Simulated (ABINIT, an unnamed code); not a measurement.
# A GW run on Sr2MgWO6 (Fm-3m) in ABINIT, with inputs changed

Aim: change inputs of a GW run on Sr2MgWO6 (Fm-3m) and see what moves.

Method: LDA and many-body steps on it, plane waves, in ABINIT 10.8.3.

## 1. Set-up

It takes space group Fm-3m (No. 225, cubic). The conventional cell has a = 8.029 Å, b = 8.029 Å, c = 8.029 Å, α = 90.00°, β = 90.00°, γ = 90.00°. Sr has 12 O at 2.84 Å nearest. Nearest to Mg lie 6 O at 2.07 Å. Nearest to W lie 6 O at 1.95 Å. Nearest to O lie 1 W at 1.95 Å and 1 Mg at 2.07 Å and 4 Sr at 2.84 Å. Farther neighbours and most contacts between anions are not listed.

The cell and positions are those that the Materials Project relaxed with its own functionals (PBE, PBE+U or r2SCAN), kept fixed. Spin-orbit coupling is left out unless a step names it.

## 2. Screening, 2×2×2 mesh, 125 bands, screening to 114.3 eV

This step: ABINIT 10.8.3; RPA screening on LDA, plane waves, norm-conserving pseudopotentials.

The RPA dielectric matrix is built and inverted for each q.

run.abi reads:

```
acell 3*1.0 Angstrom
rprim 
  0.000000000000 4.014636000000 4.014636000000
  4.014636000000 0.000000000000 4.014636000000
  4.014636000000 4.014636000000 0.000000000000
ntypat 4
znucl 38 12 74 8
natom 10
typat 1 1 2 3 4 4 4 4 4 4
xred 
  0.250000000000 0.250000000000 0.250000000000
  0.750000000000 0.750000000000 0.750000000000
  0.500000000000 0.500000000000 0.500000000000
  0.000000000000 -0.000000000000 0.000000000000
  0.757321000000 0.242679000000 0.757321000000
  0.242679000000 0.242679000000 0.757321000000
  0.757321000000 0.757321000000 0.242679000000
  0.757321000000 0.242679000000 0.242679000000
  0.242679000000 0.757321000000 0.242679000000
  0.242679000000 0.757321000000 0.757321000000
pp_dirpath "pseudos"
pseudos "Sr.upf, Mg.upf, W.upf, O.upf"
ecut 38
ngkpt 2 2 2
nshiftk 1
shiftk 0 0 0
kptopt 1
chksymbreak 0
istwfk *1
occopt 1
irdwfk 1
optdriver 3
nband 125
ecuteps 4.2
inclvkb 2
awtr 1
symchi 1
indata_prefix "in"
outdata_prefix "out"
tmpdata_prefix "tmp"
```

Started as:

```console
> OMP_NUM_THREADS=1 mpirun -n 4 abinit run.abi > log
```

Log:

```text
.Version 10.8.3 of ABINIT. v10.8.2 released Aug 2026.

 Symmetries : space group Fm -3 m (#225); Bravais cF (face-center cubic)
[... echo of the input left out ...]
== DATASET  1 ==================================================================
-   mpi_nproc: 4, omp_nthreads: 1 (-1 if OMP is not activated)

--- !DatasetInfo
iteration_state: {dtset: 1, }
dimensions: {natom: 10, nkpt: 3, mband: 125, nsppol: 1, nspinor: 1, nspden: 1, mpw: 9841, }
cutoff_energies: {ecut:  38.0, pawecutdg:  -1.0, }
electrons: {nelect:   8.00000000E+01, charge:   0.00000000E+00, occopt:   1.00000000E+00, tsmear:   1.00000000E-02, }

 SCREENING: Calculation of the susceptibility and dielectric matrices

 Based on a program developped by R.W. Godby, V. Olevano, G. Onida, and L. Reining.
 Incorporated in ABINIT by V. Olevano, G.-M. Rignanese, and M. Torrent.
.Using double precision arithmetic ; gwpc =  8

[... cell and pseudopotentials left out ...]
--------------------------------------------------------------------------------

 ==== K-mesh for the wavefunctions ====
 Number of points in the irreducible wedge :     3
[... list of points left out ...]
 Together with 48 symmetry operations and time-reversal symmetry
 yields     8 points in the full Brillouin Zone.

 ==== Q-mesh for the screening function ====
 Number of points in the irreducible wedge :     3
[... list of points left out ...]
 Together with 48 symmetry operations and time-reversal symmetry
 yields     8 points in the full Brillouin Zone.

 setmesh: FFT mesh size selected  =    40x   40x   40
          total number of points  =        64000

 vcoul_init : cutoff-mode = AUXILIARY_FUNCTION
 q-points for optical limit:   1
     1)      0.000010    0.000020    0.000030

- screening: taking advantage of time-reversal symmetry
- Maximum band index for partially occupied states nbvw = 40
- Remaining bands to be divided among processors   nbcw = 85
- Number of bands treated by each node ~21

 Number of electrons calculated from density =   80.0000; Expected =   80.0000
 average of density, n =  0.091606
 r_s =    1.3761
 omega_plasma =   29.1956 [eV]

 calculating chi0 at frequencies [eV] :
  1    0.000000E+00    0.000000E+00
  2    0.000000E+00    2.919564E+01

--------------------------------------------------------------------------------
  q-point number  1        q = ( 0.000000, 0.000000, 0.000000) [r.l.u.]
--------------------------------------------------------------------------------
[... chi0 elements left out ...]
 For q-point:  0.000010 0.000020 0.000030
  dielectric constant =   5.1116
  dielectric constant without local fields =   6.2547

  Average fulfillment of the sum rule on Im[epsilon] for q-point    1 :     45.30  [%]
[... wings left out ...]
  q-point number  2        q = ( 0.500000, 0.000000, 0.000000) [r.l.u.]
--------------------------------------------------------------------------------
[... chi0 elements left out ...]
  Average fulfillment of the sum rule on Im[epsilon] for q-point    2 :     52.47  [%]

 [... 1 further q-points ...]
```

Wall time 80 s (4 MPI ranks of Arm Neoverse N1, shared host); peak memory 2 GiB.

This step gave:

* ε∞ with local fields, on this mesh, along the program's q direction: 5.112
* the same without local fields: 6.255
* plasma frequency: 29.20 eV
* plane waves in the screening matrix: 339

Local fields lower ε∞ by 18 %. On a Γ-centred mesh this coarse the value itself is usually too large, while a short band sum pulls it down.

## 3. Base

The self-energy is evaluated for the states that the input lists, and the levels follow from it, in one-shot runs by the linearised quasiparticle equation.

This step: G0W0 on LDA, plane waves, norm-conserving pseudopotentials.

Edit run.abi of step 2 so:

```diff
@@ -31,8 +31,17 @@
 irdwfk 1
-optdriver 3
+optdriver 4
 nband 125
+gwcalctyp 0
+ecutsigx 38
+symsigma 1
+nkptgw 2
+kptgw 
+  0.0000000000 0.0000000000 0.0000000000
+  0.5000000000 0.5000000000 0.0000000000
+bdgw 
+  38 43
+  38 43
 ecuteps 4.2
-inclvkb 2
-awtr 1
-symchi 1
+irdscr 1
+ppmodel 1
 indata_prefix "in"
```

Log:

```text
.Version 10.8.3 of ABINIT. v10.8.2 released Aug 2026.

 Symmetries : space group Fm -3 m (#225); Bravais cF (face-center cubic)
[... echo of the input left out ...]
== DATASET  1 ==================================================================
-   mpi_nproc: 4, omp_nthreads: 1 (-1 if OMP is not activated)

--- !DatasetInfo
iteration_state: {dtset: 1, }
dimensions: {natom: 10, nkpt: 3, mband: 125, nsppol: 1, nspinor: 1, nspden: 1, mpw: 9841, }
cutoff_energies: {ecut:  38.0, pawecutdg:  -1.0, }
electrons: {nelect:   8.00000000E+01, charge:   0.00000000E+00, occopt:   1.00000000E+00, tsmear:   1.00000000E-02, }

 SIGMA: Calculation of the GW corrections

 Based on a program developped by R.W. Godby, V. Olevano, G. Onida, and L. Reining.
 Incorporated in ABINIT by V. Olevano, G.-M. Rignanese, and M. Torrent.
.Using double precision arithmetic ; gwpc =  8

[... cell and pseudopotentials left out ...]
--------------------------------------------------------------------------------

 ==== K-mesh for the wavefunctions ====
 Number of points in the irreducible wedge :     3
[... list of points left out ...]
 Together with 48 symmetry operations and time-reversal symmetry
 yields     8 points in the full Brillouin Zone.

 ==== Q-mesh for screening function ====
 Number of points in the irreducible wedge :     3
[... list of points left out ...]
 Together with 48 symmetry operations and time-reversal symmetry
 yields     8 points in the full Brillouin Zone.

 vcoul_init : cutoff-mode = AUXILIARY_FUNCTION
 q-points for optical limit:   1
     1)      0.000010    0.000020    0.000030
 setmesh: FFT mesh size selected  =    60x   60x   60
          total number of points  =       216000

 Number of electrons calculated from density =   80.0000; Expected =   80.0000
 average of density, n =  0.091606
 r_s =    1.3761
 omega_plasma =   29.1956 [eV]

 === KS Band Gaps ===
  >>>> For spin  1
   Minimum direct gap =   2.7313 [eV], located at k-point      :   0.5000  0.5000  0.0000
   Fundamental gap    =   2.6540 [eV], Top of valence bands at :   0.0000  0.0000  0.0000
                                       Bottom of conduction at :   0.5000  0.5000  0.0000
 SIGMA fundamental parameters:
 PLASMON POLE MODEL  1
 number of plane-waves for SigmaX                 9841
 number of plane-waves for SigmaC and W            339
 number of plane-waves for wavefunctions          9841
 number of bands                                   125
 number of independent spin polarizations            1
 number of spinorial components                      1
 number of k-points in IBZ                           3
 number of q-points in IBZ                           3
 number of symmetry operations                      48
 number of k-points in BZ                            8
 number of q-points in BZ                            8
 number of frequencies for dSigma/dE                 9
 frequency step for dSigma/dE [eV]                0.25
 number of omega for Sigma on real axis              0
 max omega for Sigma on real axis  [eV]           0.00
 zcut for avoiding poles [eV]                     0.10

 EPSILON^-1 parameters (SCR file):
 dimension of the eps^-1 matrix on file            339
 dimension of the eps^-1 matrix used               339
 number of plane-waves for wavefunctions          9841
 number of bands                                   125
 number of q-points in IBZ                           3
 number of frequencies                               2
 number of real frequencies                          1
 number of imag frequencies                          1

 matrix elements of self-energy operator (all in [eV])

 Perturbative Calculation

--- !SelfEnergy_ee
iteration_state: {dtset: 1, }
kpoint     : [   0.000,    0.000,    0.000, ]
spin       : 1
KS_gap     :    2.764
QP_gap     :    4.791
Delta_QP_KS:    2.027
data: !SigmaeeData |
     Band     E0 <VxcDFT>   SigX SigC(E0)      Z dSigC/dE  Sig(E)    E-E0       E
       38   6.020 -19.791 -24.489   4.893   0.780  -0.281 -19.639   0.152   6.171
       39   6.020 -19.791 -24.489   4.893   0.780  -0.281 -19.639   0.152   6.171
       40   6.020 -19.791 -24.489   4.893   0.780  -0.281 -19.639   0.152   6.171
       41   8.783 -16.866 -11.368  -2.854   0.824  -0.214 -14.687   2.179  10.962
       42   8.783 -16.866 -11.368  -2.854   0.824  -0.214 -14.687   2.179  10.962
       43   8.783 -16.866 -11.368  -2.854   0.824  -0.214 -14.687   2.179  10.962

--- !SelfEnergy_ee
iteration_state: {dtset: 1, }
kpoint     : [   0.500,    0.500,    0.000, ]
spin       : 1
KS_gap     :    2.731
QP_gap     :    4.795
Delta_QP_KS:    2.064
data: !SigmaeeData |
     Band     E0 <VxcDFT>   SigX SigC(E0)      Z dSigC/dE  Sig(E)    E-E0       E
[...]
41   8.674 -16.558 -10.737  -3.145   0.827  -0.210 -14.346   2.212  10.885
       42   9.836 -18.958 -13.352  -2.703   0.816  -0.225 -16.588   2.370  12.205
       43   9.836 -18.958 -13.352  -2.703   0.816  -0.225 -16.588   2.370  12.205

== END DATASET(S) ==============================================================
================================================================================

 -outvars: echo values of variables after computation  --------
           etotal      0.0000000000E+00
            nband         125
             nkpt           3
          spgroup         225
 [... the other variables as echoed above ...]

 Calculation completed.
```

The job ended after 23 s (4 MPI ranks; peak memory 1.4 GiB; 92 s of CPU time).

Numbers from this step:

- G0W0 gap on the points computed: 4.714 eV
- starting gap on the mesh: 2.654 eV
- k of the valence top: 0, 0, 0
- k of the conduction bottom: 0.5, 0.5, 0
- Z at the valence top: 0.78
- Z at the conduction bottom: 0.827
- least direct G0W0 gap on the computed points: 4.791 eV

The gap on the mesh goes from 2.65 eV to 4.71 eV, a correction of +2.06 eV.

[end of part 1 of 2]

[Paths, hosts, dates, memory and timing lines, banners, echoed tables and standing remarks are left out of the program output.]

[Logs are printed without paths, hosts, clocks, repeated set-up lines and the standing remarks that a program may print on its own settings, such as how far it seeks lower states.]

[Runs of the session that timed out or met a known fault of the program may be left out.]

[Hosts, paths, dates, database ids (printed as entryN), source tags and the programs' standing remarks are cut or masked in the printed files.]

[G0W0 gaps are taken among the corrected bands and points alone; a level outside them can change the order at an edge.]

[Where the unnamed code stands beside ABINIT at settings called matched, ABINIT's density can come from a denser mesh and the files from another edition; pairs whose starting gaps differed by over 0.03 eV were left out, so agreement reads better than it is.]
